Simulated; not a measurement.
# GaP (F-43m): modes against uniaxial strain along [110], part 3 of 3

Aim: how do the optical modes of GaP (F-43m) shift and split under this strain?

DFT PBE, scalar-relativistic, plane waves, PAW; PAW set soft_1.

So far, gap on the k-mesh (eV): step 2 (bringing the structure to rest) 1.58; step 3 (tight relaxation) 1.58; step 4 (modes at rest) 1.58; step 5 (relaxation of a member: uniaxial strain of +4 % along [110]) 1.18. Also mean static dielectric tensor (ions relaxed, fixed cell): step 4 12.9.

## 7. A member of the series: uniaxial strain of -4 % along [110] (continued)

Relaxation path:

| step | energy less that of the first step (eV) | largest force component (eV/Å) | pressure (GPa) | volume (Å³) |
| --- | --- | --- | --- | --- |
| 1 | 0.0000 | 0.0874 | 2.32 | 40.59 |
| 2 | -0.0006 | 0.0364 | 2.01 | 40.73 |
| 3 | -0.0006 | 0.0007 | 1.92 | 40.76 |
| 4* | -0.0007 | 0.0008 | 1.92 | 40.76 |

Relaxation steps marked * repeat the geometry before them on a plane-wave basis chosen anew for their cell, so energy and pressure can jump there.

Forces are held to the 4 operations that the run works with; a distortion that breaks them can't arise in this run.

| conventional cell, symmetrised | before | after | change |
| --- | --- | --- | --- |
| a (Å) | 3.738 | 3.738 | -0.0 % |
| b (Å) | 3.897 | 3.898 | +0.0 % |
| c (Å) | 5.574 | 5.596 | +0.4 % |
| volume (Å³/atom) | 20.30 | 20.38 | +0.4 % |

Final coordinates:

```cif
data_structure
_symmetry_space_group_name_H-M 'P 1'
_symmetry_Int_Tables_number 1
_cell_length_a 3.8883
_cell_length_b 3.8883
_cell_length_c 3.7379
_cell_angle_alpha 61.271
_cell_angle_beta 61.271
_cell_angle_gamma 60.161
_cell_volume 40.76
loop_
_atom_site_label
_atom_site_type_symbol
_atom_site_fract_x
_atom_site_fract_y
_atom_site_fract_z
_atom_site_occupancy
P1 P 0.74717 0.74717 0.75283 1
Ga2 Ga 0.00283 0.00283 0.99717 1
```

Numbers from this step:

- pressure: 1.921 GPa
- gap on the k-mesh: 1.189 eV
- volume per atom: 20.38 Å³

The largest force component left is 0.78 meV/Å.

## 8. Modes of this member: uniaxial strain of -4 % along [110]

The zone-centre modes follow for uniaxial strain of -4 % along [110].

Input file input.yaml:

```yaml
crystal:
  lattice:
    - [-0.0564842417, 2.6996137797, 2.7977779238]
    - [2.6996137797, -0.0564842417, 2.7977779238]
    - [2.643129538, 2.643129538, 0.0]
  atoms:
    - { symbol: P, position: [0.7471697674, 0.7471697674, 0.7528302326] }
    - { symbol: Ga, position: [0.0028302326, 0.0028302326, -0.0028302326] }
kpoints:
  mp_grid: { grid: [12, 12, 12] }
hamiltonian:
  xc: pbe
  pseudopotentials: { kind: paw, paw: { folder: soft_1 } }
scf:
  occupations: { method: fixed }
output:
  eigenvalues: true
phonons:
  method: dfpt
```

Run with:

```console
$ dft run input.yaml --threads 4 --pin off --max-ram 10240MiB --backend cpu --events-out ev --progress --plain --runs-dir out
```

Numbers of over 12 decimals in the logs are rounded to 6 here.

The log of the run:

```text
[...]
Crystal: 2 atoms, lattice volume = 40.762 Å³
Basis set: ecut = 420 eV, 809 PW (Γ), exchange–correlation on 54×54×54 points (8 copies of the dense FFT grid, shifted against one another)
Bands: 13, of which v1, the nominal top of the filled ones, is band 9 counted from 1 (8 counted from 0)
Symmetry: 4 space group operations
k-points: 476 of 1728 (irreducible under 2 space group operations, time reversal used)
[...]
k-point 1: bands = [... 5 lower, -5.3576, 6.1755, 6.7834, 6.8818, 9.1115, 10.7962, 11.1123, 11.3731]
  k-point 2: bands = [... 5 lower, -5.0843, 4.7376, 6.5411, 6.5546, 9.2067, 11.2199, 11.3982, 12.2500]
  k-point 475: bands = [... 5 lower, -2.6278, 0.1132, 4.2453, 4.7662, 8.5734, 9.3075, 17.4628, 17.6075]
[...]
ASR residual: 2.484e-4 → 0.000e0 eV/Å²; symmetrization residual: 9.681e-7 eV/Å²
  ASR residual per site (eV/Å²): 1.04e-4 2.48e-4
  Γ frequencies (cm⁻¹): 0.00 0.00 0.00 346.94 355.33 358.29
[...]
[key lines of the parts left out:]
SCF converged after 9 iterations
Free energy (F): -4539.535420 eV
Fermi energy:    7.239708 eV
```

It took 30 s on 4 threads of Arm Neoverse V1, shared host; peak memory 0.96 GiB; 1.9 min of CPU time.

This step gave:

```yaml
sum_rule_residual_before_enforcement: 2.48e-4 eV/Å²
highest_optical_mode_at_the_zone_centre_no_lo_to_term: 358.3 cm⁻¹
lowest_optical_zone_centre_mode: 346.9 cm⁻¹
```

Without the LO-TO term. Patterns of degenerate modes are one choice out of their space. The modes at Γ (shares of kinetic energy by element, %):

| mode | frequency (cm⁻¹) | symmetry | P % | Ga % |
| --- | --- | --- | --- | --- |
| 1 | 0.0 | acoustic | 31 | 69 |
| 2 | 0.0 | acoustic | 31 | 69 |
| 3 | 0.0 | acoustic | 31 | 69 |
| 4 | 346.9 | B2 | 69 | 31 |
| 5 | 355.3 | A1 | 69 | 31 |
| 6 | 358.3 | B1 | 69 | 31 |

Without the LO-TO term the lowest optical mode is real, 347 cm⁻¹, and the highest lies at 358.3 cm⁻¹.

## 9. The series together

The members are set side by side, also those not shown above.

Stress is positive in compression; energies are extrapolated to zero smearing, and E0 is that at rest; the edges not held and the atoms are relaxed in each cell. State of the crystal along the series:

| strain (%) | stress along the axis (GPa) | free strain along [-110] (%) | free strain along [001] (%) | E - E0 (meV/atom) | gap on mesh (eV) |
| --- | --- | --- | --- | --- | --- |
| -4 | 5.771 | 0.1031 | 1.617 | 14.76 | 1.189 |
| -3 | 4.232 | 0.07473 | 1.22 | 8.155 | 1.297 |
| -2 | 2.755 | 0.04884 | 0.8197 | 3.562 | 1.399 |
| -1 | 1.349 | 0.02201 | 0.4137 | 0.8761 | 1.494 |
| 0 | 0.006546 | 0 | 0 | 0 | 1.578 |
| 1 | -1.281 | -0.01316 | -0.4066 | 0.8344 | 1.482 |
| 2 | -2.497 | -0.02667 | -0.8275 | 3.283 | 1.381 |
| 3 | -3.653 | -0.03667 | -1.249 | 7.253 | 1.279 |
| 4 | -4.747 | -0.04327 | -1.674 | 12.65 | 1.179 |

Without the LO-TO term; optical modes are counted from below at rest and tracked from member to member by their patterns, and modes that stay within 0.3 cm⁻¹ of each other stand once; labels, where given, are those at rest; the edges not held and the atoms are relaxed in each cell. Optical modes along the series:

| strain (%) | optical mode 1 T2, moving along [110] (cm⁻¹) | optical mode 2 T2, moving along [001] (cm⁻¹) | optical mode 3 T2, moving along [-110] (cm⁻¹) |
| --- | --- | --- | --- |
| -4 | 358.3 | 355.3 | 346.9 |
| -3 | 355.6 | 352.5 | 346.1 |
| -2 | 352.3 | 349.8 | 345.5 |
| -1 | 348.7 | 347.2 | 345 |
| 0 | 344.6 | 344.6 | 344.6 |
| 1 | 340 | 342.1 | 344.3 |
| 2 | 335 | 339.6 | 344.1 |
| 3 | 329.6 | 337.3 | 344.1 |
| 4 | 323.8 | 335 | 344.2 |

Value and slope at zero strain of a cubic (a lower polynomial where under five rows exist) through the rows within 2 % of rest. Slopes at rest:

| mode | frequency (cm⁻¹) | shift per percent of strain (cm⁻¹) | shift per GPa of compressive stress (cm⁻¹) |
| --- | --- | --- | --- |
| optical mode 1 T2, moving along [110] | 344.6 | -4.38 | 3.33 |
| optical mode 2 T2, moving along [001] | 344.6 | -2.55 | 1.94 |
| optical mode 3 T2, moving along [-110] | 344.6 | -0.33 | 0.25 |

## 10. Outcome

| Item | Value |
| --- | --- |
| members | 9 |
| highest optical mode at the zone centre (no LO-TO term), at rest | 344.6 cm⁻¹ |
| Young’s modulus along [110] | 132 GPa |
| optical mode 1 T2, moving along [110], shift per percent | -4.38 cm⁻¹ |
| optical mode 2 T2, moving along [001], shift per percent | -2.55 cm⁻¹ |
| optical mode 3 T2, moving along [-110], shift per percent | -0.33 cm⁻¹ |

The stress changes by 1.32 GPa for each percent, a Young’s modulus of 132 GPa along [110]. For each percent the free edges respond with -0.02 % along [-110] and -0.41 % along [001]. The strain lowers the symmetry: the level at 344.6 cm⁻¹ splits, into 358.3, 355.3 and 346.9 cm⁻¹ at -4 %. The fastest shift in the table of slopes is -4.4 cm⁻¹ for each percent (optical mode 1 T2, moving along [110]), or 3.3 cm⁻¹ for each GPa of compressive stress. For small strain, the measured shift of a line that Raman or infrared light can see, divided by its slope, estimates the stress, if the state of stress is of this kind. For infrared-active modes these slopes hold for the transverse lines; longitudinal ones carry the field and shift otherwise. With the field response the log warns that the k mesh is coarse for the force constants too, so the frequencies are to be taken as unconverged. These are harmonic frequencies at zero temperature: anharmonic shifts, linewidths and thermal expansion are left out. Only the zone centre was solved, so an instability at another wavevector cannot show here.

[Logs are printed without paths, hosts, clocks, repeated set-up lines and the standing remarks that a program may print on its own settings, such as how far it seeks lower states.]

[Hosts, paths, dates, database ids (printed as entryN), source tags and the programs' standing remarks are cut or masked in the printed files.]
